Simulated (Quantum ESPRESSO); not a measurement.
**NdClO: parallel and opposed starts**

Wanted: the moments of NdClO and the energy of each order that was tried.

Program: Quantum ESPRESSO 7.5. Level of theory: PBE; plane waves with SSSP 1.3 efficiency PBE potentials, no spin-orbit coupling. Results are calculated unless marked as measured.

## 1. Set-up

The structure is tetragonal, space group P4/nmm (No. 129). Conventional cell: a = 4.018 Å, b = 4.018 Å, c = 6.782 Å, α = 90.00°, β = 90.00°, γ = 90.00°. Nearest to Nd lie 4 O at 2.35 Å and 6 Cl at 3.09 to 3.66 Å. Nearest to Cl lie 6 Nd at 3.09 to 3.66 Å and 4 O at 3.16 Å. O has 4 Nd at 2.35 Å nearest. Farther neighbours and most contacts between anions are not listed.

The cell comes from the Crystallography Open Database.

## 2. Start 1: ferro ++

The signs are those of the starting moments on the seeded atoms, the atoms that are given a moment.

Input file pw.in:

```
&CONTROL
  calculation = 'scf'
  prefix = 'pwscf'
  outdir = './tmp'
  pseudo_dir = './pseudo'
  disk_io = 'nowf'
/
&SYSTEM
  ibrav = 0
  nat = 6
  ntyp = 3
  ecutwfc = 55
  ecutrho = 550
  nbnd = 40
  occupations = 'smearing'
  smearing = 'fd'
  degauss = 0.00999582
  nspin = 2
  starting_magnetization(1) = 0.2143
  starting_magnetization(2) = 0
  starting_magnetization(3) = 0
/
&ELECTRONS
  conv_thr = 1.2d-08
  electron_maxstep = 150
  mixing_beta = 0.3
  diago_david_ndim = 4
/
ATOMIC_SPECIES
Nd    144.2420 Nd.paw.z_14.atompaw.wentzcovitch.v1.2.upf
Cl     35.4500 cl_pbe_v1.4.uspp.F.UPF
O      15.9990 O.pbe-n-kjpaw_psl.0.1.UPF
CELL_PARAMETERS bohr
   7.5929195687    0.0000000000    0.0000000000
   0.0000000000    7.5929195687    0.0000000000
   0.0000000000    0.0000000000   12.8161225772
ATOMIC_POSITIONS crystal
Nd      0.0000000000    0.5000000000    0.1800000000
Nd      0.5000000000    0.0000000000    0.8200000000
Cl      0.0000000000    0.5000000000    0.6400000000
Cl      0.5000000000    0.0000000000    0.3600000000
O       0.0000000000    0.0000000000    0.0000000000
O       0.5000000000    0.5000000000    0.0000000000
K_POINTS automatic
6 6 6 0 0 0
```

Run with:

```console
> OMP_NUM_THREADS=1 mpirun -n 2 pw.x -nk 2 -in pw.in > pw.out
```

The log of the run:

```text
Program PWSCF v.7.5 starts

     file Nd.paw.z_14.atompaw.wentzcovitch.v1.2.upf: wavefunction(s)  6S 0P 5D 0D 0F renormalized
     file O.pbe-n-kjpaw_psl.0.1.UPF: wavefunction(s)  2P renormalized
     Message from routine setup:
     using ibrav=0 with symmetry is DISCOURAGED, use correct ibrav instead

     K-points division:     npool     =       2
     Subspace diagonalization in iterative solution of the eigenvalue problem:

     G-vector sticks info
     --------------------
     sticks:   dense  smooth     PW     G-vecs:    dense   smooth      PW
     Sum        2537    1005    293               161015    40689    6533

     Using Slab Decomposition

     bravais-lattice index     =            0
     lattice parameter (alat)  =       7.5929  a.u.
     unit-cell volume          =     738.8806 (a.u.)^3
     number of atoms/cell      =            6
     number of atomic types    =            3
     number of electrons       =        54.00
     number of Kohn-Sham states=           40
     kinetic-energy cutoff     =      55.0000  Ry
     charge density cutoff     =     550.0000  Ry
     scf convergence threshold =      1.2E-08
     mixing beta               =       0.3000
     number of iterations used =            8  plain     mixing
     Exchange-correlation= SLA  PW   PBX  PBC
                           (   1   4   3   4   0   0   0)

     celldm(1)=   7.592920  celldm(2)=   0.000000  celldm(3)=   0.000000
     celldm(4)=   0.000000  celldm(5)=   0.000000  celldm(6)=   0.000000

     crystal axes: (cart. coord. in units of alat)
               a(1) = (   1.000000   0.000000   0.000000 )
               a(2) = (   0.000000   1.000000   0.000000 )
               a(3) = (   0.000000   0.000000   1.687904 )

     reciprocal axes: (cart. coord. in units 2 pi/alat)
               b(1) = (  1.000000  0.000000  0.000000 )
               b(2) = (  0.000000  1.000000  0.000000 )
               b(3) = (  0.000000  0.000000  0.592451 )

     PseudoPot. # 1 for Nd read from file:
     Nd.paw.z_14.atompaw.wentzcovitch.v1.2.upf
     Pseudo is Projector augmented-wave + core cor, Zval = 14.0
     Generated using ATOMPAW code
     Shape of augmentation charge: BESSEL
     Using radial grid of 1105 points,  8 beta functions with:
                l(1) =   0
                l(2) =   0
                l(3) =   1
                l(4) =   1
                l(5) =   2
                l(6) =   2
                l(7) =   3
                l(8) =   3
     Q(r) pseudized with 0 coefficients

     PseudoPot. # 2 for Cl read from file:
     cl_pbe_v1.4.uspp.F.UPF
     Pseudo is Ultrasoft + core correction, Zval =  7.0
     Generated by new atomic code, or converted to UPF format
     Using radial grid of  909 points,  6 beta functions with:
                l(1) =   0
                l(2) =   0
                l(3) =   1
                l(4) =   1
                l(5) =   2
                l(6) =   2
     Q(r) pseudized with  8 coefficients,  rinner =    1.300   1.300   1.300
                                                       1.300   1.300

     PseudoPot. # 3 for O  read from file:
     O.pbe-n-kjpaw_psl.0.1.UPF
     Pseudo is Projector augmented-wave + core cor, Zval =  6.0
     Generated using "atomic" code by A. Dal Corso  v.5.0.99 svn rev. 10869
     Shape of augmentation charge: BESSEL
     Using radial grid of 1095 points,  4 beta functions with:
                l(1) =   0
                l(2) =   0
                l(3) =   1
                l(4) =   1
     Q(r) pseudized with 0 coefficients

     atomic species   valence    mass     pseudopotential
     Nd               14.00   144.24200     Nd( 1.00)
     Cl                7.00    35.45000     Cl( 1.00)
     O                 6.00    15.99900     O ( 1.00)

     Starting magnetic structure
     atomic species   magnetization
     Nd              0.214
     Cl              0.000
     O               0.000

     16 Sym. Ops., with inversion, found ( 8 have fractional translation)

   Cartesian axes

     site n.     atom                  positions (alat units)
         1        Nd     tau(   1) = (   0.0000000   0.5000000   0.3038228  )
         2        Nd     tau(   2) = (   0.5000000   0.0000000   1.3840816  )
         3        Cl     tau(   3) = (   0.0000000   0.5000000   1.0802588  )
         4        Cl     tau(   4) = (   0.5000000   0.0000000   0.6076456  )
         5        O      tau(   5) = (   0.0000000   0.0000000   0.0000000  )
         6        O      tau(   6) = (   0.5000000   0.5000000   0.0000000  )

     number of k points=    40  Fermi-Dirac smearing, width (Ry)=  0.0100
                       cart. coord. in units 2pi/alat
        k(    1) = (   0.0000000   0.0000000   0.0000000), wk =   0.0046296
        k(    2) = (   0.0000000   0.0000000   0.0987418), wk =   0.0092593
        k(    3) = (   0.0000000   0.0000000   0.1974835), wk =   0.0092593
        k(    4) = (   0.0000000   0.0000000  -0.2962253), wk =   0.0046296
        k(    5) = (   0.0000000   0.1666667   0.0000000), wk =   0.0185185
        [... 35 further k-points ...]

     Dense  grid:   161015 G-vectors     FFT dimensions: (  60,  60,  96)

     Smooth grid:    40689 G-vectors     FFT dimensions: (  36,  36,  64)

     Generating pointlists ...
     new r_m :   0.2413 (alat units)  1.8325 (a.u.) for type    1
     new r_m :   0.3175 (alat units)  2.4105 (a.u.) for type    2
     new r_m :   0.2413 (alat units)  1.8325 (a.u.) for type    3

     Initial potential from superposition of free atoms

     starting charge      53.9876, renormalised to      54.0000

     negative rho (up, down):  1.452E-02 1.483E-02
     Starting wfcs are   80 randomized atomic wfcs
     Checking if some PAW data can be deallocated...

     Self-consistent Calculation

     iteration #  1     ecut=    55.00 Ry     beta= 0.30
     Davidson diagonalization with overlap
     ethr =  1.00E-02,  avg # of iterations =  2.1

     negative rho (up, down):  1.466E-02 1.494E-02

     total energy              =   -1225.24716120 Ry
     estimated scf accuracy    <       1.71323929 Ry

     total magnetization       =     5.99 Bohr mag/cell
     absolute magnetization    =     6.30 Bohr mag/cell

     iteration #  2     ecut=    55.00 Ry     beta= 0.30
     Davidson diagonalization with overlap
     ethr =  3.17E-03,  avg # of iterations =  2.9

     negative rho (up, down):  1.469E-02 1.497E-02

     total energy              =   -1225.57129145 Ry
     estimated scf accuracy    <       0.41125868 Ry

     total magnetization       =     6.00 Bohr mag/cell
     absolute magnetization    =     6.83 Bohr mag/cell

     iteration #  3     ecut=    55.00 Ry     beta= 0.30
     Davidson diagonalization with overlap
     ethr =  7.62E-04,  avg # of iterations =  2.4

     negative rho (up, down):  1.471E-02 1.496E-02

     total energy              =   -1225.66690732 Ry
     estimated scf accuracy    <       0.09952685 Ry

     total magnetization       =     6.00 Bohr mag/cell
     absolute magnetization    =     6.41 Bohr mag/cell

     [... further iterations left out ...]

     iteration # 20     ecut=    55.00 Ry     beta= 0.30
     Davidson diagonalization with overlap
     ethr =  7.66E-10,  avg # of iterations =  3.8

     negative rho (up, down):  1.449E-02 1.457E-02

     total energy              =   -1225.71629365 Ry
     estimated scf accuracy    <       0.00000018 Ry

     total magnetization       =     6.00 Bohr mag/cell
     absolute magnetization    =     6.41 Bohr mag/cell

     iteration # 21     ecut=    55.00 Ry     beta= 0.30
     Davidson diagonalization with overlap
     ethr =  3.34E-10,  avg # of iterations =  3.6

     negative rho (up, down):  1.449E-02 1.457E-02

     total energy              =   -1225.71629674 Ry
     estimated scf accuracy    <       0.00000007 Ry

     total magnetization       =     6.00 Bohr mag/cell
     absolute magnetization    =     6.41 Bohr mag/cell

     iteration # 22     ecut=    55.00 Ry     beta= 0.30
     Davidson diagonalization with overlap
     ethr =  1.29E-10,  avg # of iterations =  3.6

     negative rho (up, down):  1.449E-02 1.457E-02

     total energy              =   -1225.71629704 Ry
     estimated scf accuracy    <       0.00000004 Ry

     total magnetization       =     6.00 Bohr mag/cell
     absolute magnetization    =     6.41 Bohr mag/cell

     iteration # 23     ecut=    55.00 Ry     beta= 0.30
     Davidson diagonalization with overlap
     ethr =  8.24E-11,  avg # of iterations =  3.9

     negative rho (up, down):  1.449E-02 1.457E-02

     Magnetic moment per site  (integrated on atomic sphere of radius R)
     atom   1 (R=0.241)  charge=  9.5488  magn=  2.9153
     atom   2 (R=0.241)  charge=  9.5488  magn=  2.9153
     atom   3 (R=0.317)  charge=  6.6996  magn= -0.0159
     atom   4 (R=0.317)  charge=  6.6996  magn= -0.0159
     atom   5 (R=0.241)  charge=  6.2219  magn= -0.0820
     atom   6 (R=0.241)  charge=  6.2219  magn= -0.0820

     End of self-consistent calculation

     [... lines left out ...]
     the Fermi energy is    10.4782 ev

!    total energy              =   -1225.71629813 Ry
     estimated scf accuracy    <          3.6E-09 Ry
     smearing contrib. (-TS)   =      -0.04391361 Ry
     internal energy E=F+TS    =   -1225.67238451 Ry

     The total energy is F=E-TS. E is the sum of the following terms:
     one-electron contribution =     -91.36128353 Ry
     hartree contribution      =      86.99950730 Ry
     xc contribution           =     -62.39991238 Ry
     ewald contribution        =    -280.38815750 Ry
     one-center paw contrib.   =    -878.52253840 Ry

     total magnetization       =     6.00 Bohr mag/cell
     absolute magnetization    =     6.41 Bohr mag/cell

     convergence has been achieved in  23 iterations

=------------------------------------------------------------------------------=
   JOB DONE.
=------------------------------------------------------------------------------=
```

It took 6.8 min on 2 MPI ranks of Intel Xeon 6975P-C (Granite Rapids), shared host; peak memory 1.9 GiB.

Spin moment in the atom's sphere by atom:

```
atom  spin moment in the atom's sphere (μB)
 Nd1                                   2.92
 Nd2                                   2.92
 Cl3                                  -0.02
 Cl4                                  -0.02
  O5                                  -0.08
  O6                                  -0.08
```

Numbers from this step:

* smearing term TS: 0.5975 eV
* magnetization: 6 μB
* absolute magnetization: 6.413 μB
* final state: ferromagnetic

(Continued in part 2 of 2.)

[Logs and program files are shortened in this print: banners, set-up blocks, solver, clock and traceback lines can be left out without a mark of their own.]

[Logs are printed without paths, hosts, clocks, repeated set-up lines and the standing remarks that a program may print on its own settings, such as how far it seeks lower states.]

[Hosts, paths, dates, database ids (printed as entryN), source tags and the programs' standing remarks are cut or masked in the printed files.]

[Where a cell is said to come from a database of computed structures, the database is the Materials Project.]
